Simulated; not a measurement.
# Collinear magnetic orders of NiI2, part 2 of 2

Aim: find out whether NiI2 carries moments, and which collinear order costs least.

Plane-wave spin-polarised DFT; first run at PBEsol with U = 6 eV on Ni d; each input names its own settings.

So far, largest site moment (μB): step 2 (order 1, typed as ferro +) 1.51.

The database entry behind the starting cell differs from later determinations by our own check (an axis about 0.9 % short against later determinations), so it need not match the best structure at ambient conditions.

### Step 3. Run 2 (antiferro q=(0,0,1/2) +−)

Level of this step: PBEsol with U = 6 eV on Ni d; plane-wave spin-polarised DFT, collinear, default PAW files, self-consistent single point.

Wavevectors q are in fractions of the reciprocal vectors of the first cell as typed.

Now an order with opposed moments, at the same cutoff and smearing.

The shells start from the occupation matrices of the lowest run so far, in the hope that the orders share one orbital state.

This order needs a doubled cell of 6 atoms.

The input, input.yaml:

```yaml
crystal:
  lattice:
    - [1.946, 1.1235236238, 6.5446666667]
    - [-1.946, 1.1235236238, 6.5446666667]
    - [0.0, -4.4940944954, 13.0893333334]
  atoms:
    - { symbol: Ni, position: [0.0, 0.0, 0.0], spin: 2.0 }
    - { symbol: Ni, position: [0.0, 0.0, 0.5], spin: -2.0 }
    - { symbol: I, position: [0.25, 0.25, 0.125] }
    - { symbol: I, position: [0.25, 0.25, 0.625] }
    - { symbol: I, position: [0.75, 0.75, 0.375] }
    - { symbol: I, position: [0.75, 0.75, 0.875] }
magnetization:
  spin_polarized: true
kpoints:
  mp_grid: { grid: [10, 10, 5] }
hamiltonian:
  xc: pbesol
  hubbard:
    occupation_matrices:
      a0_more:
        matrix:
          - [0.9969, 0.0, 0.0, 0.0, 0.0]
          - [0.0, 0.9976, 0.0, 0.0, -0.0003]
          - [0.0, 0.0, 0.9976, -0.0003, 0.0]
          - [0.0, 0.0, -0.0003, 0.9969, 0.0]
          - [0.0, -0.0003, 0.0, 0.0, 0.9969]
      a0_less:
        matrix:
          - [0.9939, 0.0, 0.0, 0.0, 0.0]
          - [0.0, 0.4932, 0.0, 0.0, 0.3375]
          - [0.0, 0.0, 0.4932, 0.3375, 0.0]
          - [0.0, 0.0, 0.3375, 0.7662, 0.0]
          - [0.0, 0.3375, 0.0, 0.0, 0.7662]
    sites:
      - { site: 0, l: d, u_eff: 6.0, starting_ns: [{ spin: up, occupation_matrix: a0_more }, { spin: down, occupation_matrix: a0_less }] }
      - { site: 1, l: d, u_eff: 6.0, starting_ns: [{ spin: up, occupation_matrix: a0_less }, { spin: down, occupation_matrix: a0_more }] }
scf:
  occupations: { method: fermi_dirac, width: 0.1 }
  lower_state_search: "off"
checkpoint:
  write: ground.run
  compress: false
  write_wavefunctions: false
  write_every: 100000
```

Command:

```console
> dft run input.yaml --threads 4 --pin off --max-ram 8192MiB --backend cpu --events-out ev --progress --plain --runs-dir out
```

Numbers of over 12 decimals in the logs are rounded to 6 here.

Log:

```text
[...]
Crystal: 6 atoms, lattice volume = 171.709 Å³
Basis set: ecut = 420 eV, 3379 PW (Γ)
Bands: 65, of which v1, the nominal top of the filled ones, is band 52 counted from 1 (51 counted from 0)
Symmetry: 4 space group operations
[...]
k-points: 141 of 500
[...]
Starting moments: Σ|m| = 4 μB on 2 of 6 sites
Starting magnetic order: antiferromagnet; a translation exchanges its spin sublattices: spin-degenerate at every k-point
[...]
SCF iter   1: F=—  HF=-41346.670409 eV  |F-HF|=—  |Δ(HF+E_count)|=         —  Δρ=1.39e-1 (↑1.39e-1 ↓1.39e-1)  dr2=9.11e1  dr2_m=1.22e1  M=0.000 μB ∫|m|=0.752 μB  β_m=0.30  ethr=3.10e-3  ⟨swp⟩=6.6  Hψ=36129  notcnv=0  defer=293
[...]
SCF iter  15: F=-41336.338164 eV  HF=-41336.338164 eV  |F-HF|=5.37e-8  |Δ(HF+E_count)|=   6.91e-7  Δρ=4.53e-6 (↑4.53e-6 ↓4.53e-6)  dr2=4.71e-8  dr2_m=1.47e-8  M=0.000 μB ∫|m|=3.636 μB  ethr=9.62e-11  ⟨swp⟩=1.8  Hψ=27309  notcnv=0
SCF 1 converged in 15 iterations: F = -41336.338164 eV  dr2 = 4.71e-8
[...]
SCF converged after 15 iterations
Magnetization: 0.0000 μB (52.0000 up, 52.0000 down)
Absolute magnetization: 3.6311 μB (∫|ρ↑−ρ↓|, with the PAW one-centre terms)
[...]
Per-site moments (μB) at R_I (Å): [(1.500488, 1.146591), (-1.500488, 1.146591), (0.050841, 1.146591), (-0.050841, 1.146591), (-0.050841, 1.146591), (0.050841, 1.146591)]
Free energy (F): -41336.338164 eV
[...]
Internal energy: -41336.336184 eV  (E = F + TS)
E sigma→0 (E₀):  -41336.337174 eV
Entropy (-TS):   -0.001981 eV (-0.330 meV/atom)
Fermi energy:    8.530161 eV
[...]
--- Specified on-site occupations, and those of the state reported ---
  electrons in the specified blocks: 16.9972 specified, 17.0041 found
  site 0 (l=d) ↓: largest change of an orbital's occupation 0.0104; electrons 3.5127 specified, 3.5172 found; spectral distance 0.0106
  site 1 (l=d) ↑: largest change of an orbital's occupation 0.0104; electrons 3.5127 specified, 3.5172 found; spectral distance 0.0106
[...]
Occupation matrices written to <dir>
```

Wall time 40 s (4 threads of Arm Neoverse V1, shared host); peak memory 2.4 GiB; 2.6 min of CPU time.

Site moment by atom:

| atom | site moment (μB) |
| --- | --- |
| Ni1 | 1.50 |
| Ni2 | -1.50 |
| I3 | 0.05 |
| I4 | -0.05 |
| I5 | -0.05 |
| I6 | 0.05 |

The run ends antiferromagnetic, with moments up to 1.50 μB, 0.593 meV an atom below the first run in free energy.

### Step 4. Start 3: ferro +

The density is converged from the given moments; the state reached depends on that start.

An open shell under U can end in several orbital states, so this order is run again from the occupation matrices of the lowest run so far.

The input, input.yaml:

```yaml
crystal:
  lattice:
    - [1.946, 1.1235236238, 6.5446666667]
    - [-1.946, 1.1235236238, 6.5446666667]
    - [0.0, -2.2470472477, 6.5446666667]
  atoms:
    - { symbol: Ni, position: [0.0, 0.0, 0.0], spin: 2.0 }
    - { symbol: I, position: [0.25, 0.25, 0.25] }
    - { symbol: I, position: [0.75, 0.75, 0.75] }
magnetization:
  spin_polarized: true
kpoints:
  mp_grid: { grid: [10, 10, 10] }
hamiltonian:
  xc: pbesol
  hubbard:
    occupation_matrices:
      a0_more:
        matrix:
          - [0.9967, 0.0, 0.0, -0.0001, 0.0]
          - [0.0, 0.9974, 0.0, 0.0, -0.0003]
          - [0.0, 0.0, 0.9975, -0.0003, 0.0]
          - [-0.0001, 0.0, -0.0003, 0.9967, 0.0]
          - [0.0, -0.0003, 0.0, 0.0, 0.9965]
      a0_less:
        matrix:
          - [0.9941, 0.0, 0.0016, -0.0009, 0.0]
          - [0.0, 0.5029, 0.0, 0.0, 0.3347]
          - [0.0016, 0.0, 0.4914, 0.3408, 0.0]
          - [-0.0009, 0.0, 0.3408, 0.7628, 0.0]
          - [0.0, 0.3347, 0.0, 0.0, 0.766]
    sites:
      - { site: 0, l: d, u_eff: 6.0, starting_ns: [{ spin: up, occupation_matrix: a0_more }, { spin: down, occupation_matrix: a0_less }] }
scf:
  occupations: { method: fermi_dirac, width: 0.1 }
  lower_state_search: "off"
checkpoint:
  write: ground.run
  compress: false
  write_wavefunctions: false
  write_every: 100000
```

Log:

```text
[...]
Free energy (F): -20668.167304 eV
[...]
Internal energy: -20668.165735 eV  (E = F + TS)
E sigma→0 (E₀):  -20668.166520 eV
Entropy (-TS):   -0.001570 eV (-0.523 meV/atom)
Fermi energy:    8.528731 eV
[...]
--- Specified on-site occupations, and those of the state reported ---
  electrons in the specified blocks: 8.5020 specified, 8.4988 found
[...]
Occupation matrices written to <dir>
[key lines of the parts left out:]
SCF converged after 16 iterations
Magnetization: 1.9979 μB (26.9990 up, 25.0010 down)
```

The job ended after 33 s (4 threads; peak memory 1.4 GiB; 2.1 min of CPU time).

Site moment by atom:

| atom | site moment (μB) |
| --- | --- |
| Ni1 | 1.51 |
| I2 | 0.16 |
| I3 | 0.16 |

The run ends ferromagnetic, with moments up to 1.51 μB.

It ends on the same state as the earlier run of this order.

### Step 5. Energies of the orders

Lowest of the starts tried; no proof of the ground state. Ranking, by row:

| typed order | final state | order kept | energy over the lowest (meV an atom) | energy (meV a magnetic atom) | largest moment (μB) | net moment (μB a cell) | atoms |
| --- | --- | --- | --- | --- | --- | --- | --- |
| antiferro q=(0,0,1/2) +- | antiferromagnetic | yes | 0 | 0 | 1.5 | 0 | 6 |
| ferro + | ferromagnetic | yes | 0.593 | 1.778 | 1.505 | 1.998 | 3 |

### Step 6. Outcome

| Quantity | Value |
| --- | --- |
| lowest state found | antiferromagnetic (typed antiferro q=(0,0,1/2) +−) |
| largest site moment in that state | 1.50 μB |
| net moment a cell in that state | 0 μB |
| next state | ferromagnetic, 1.78 meV a magnetic atom higher |

Of the runs that finished, the antiferromagnetic state from the start «antiferro q=(0,0,1/2) +−» lies lowest, with moments up to 1.50 μB, 1.8 meV a magnetic atom below the next, a ferromagnetic state. The two lowest states lie so close that the mesh, the functional or spin–orbit coupling could swap them. The moments on Ni change by no more than 1 % between the orders, so they keep their size. These are free energies at a smearing of 0.1 eV; extrapolated to zero width the step to the next state is 2.07 meV a magnetic atom.

Caveats: Only 2 distinct end states were reached, which is no proof of the ground state: further patterns and wavevectors are not in the ranking. The cell is a database entry; whether it is the phase that this substance takes at low temperature was not checked, so the results belong to this structure alone. The program's own search for lower states was off in the run that this rests on.

[Logs and program files are shortened in this print: banners, set-up blocks, solver, clock and traceback lines can be left out without a mark of their own.]

[Logs are printed without paths, hosts, clocks, repeated set-up lines and the standing remarks that a program may print on its own settings, such as how far it seeks lower states.]

[Hosts, paths, dates, database ids (printed as entryN), source tags and the programs' standing remarks are cut or masked in the printed files.]

[Where a cell is said to come from a database of computed structures, the database is the Materials Project.]
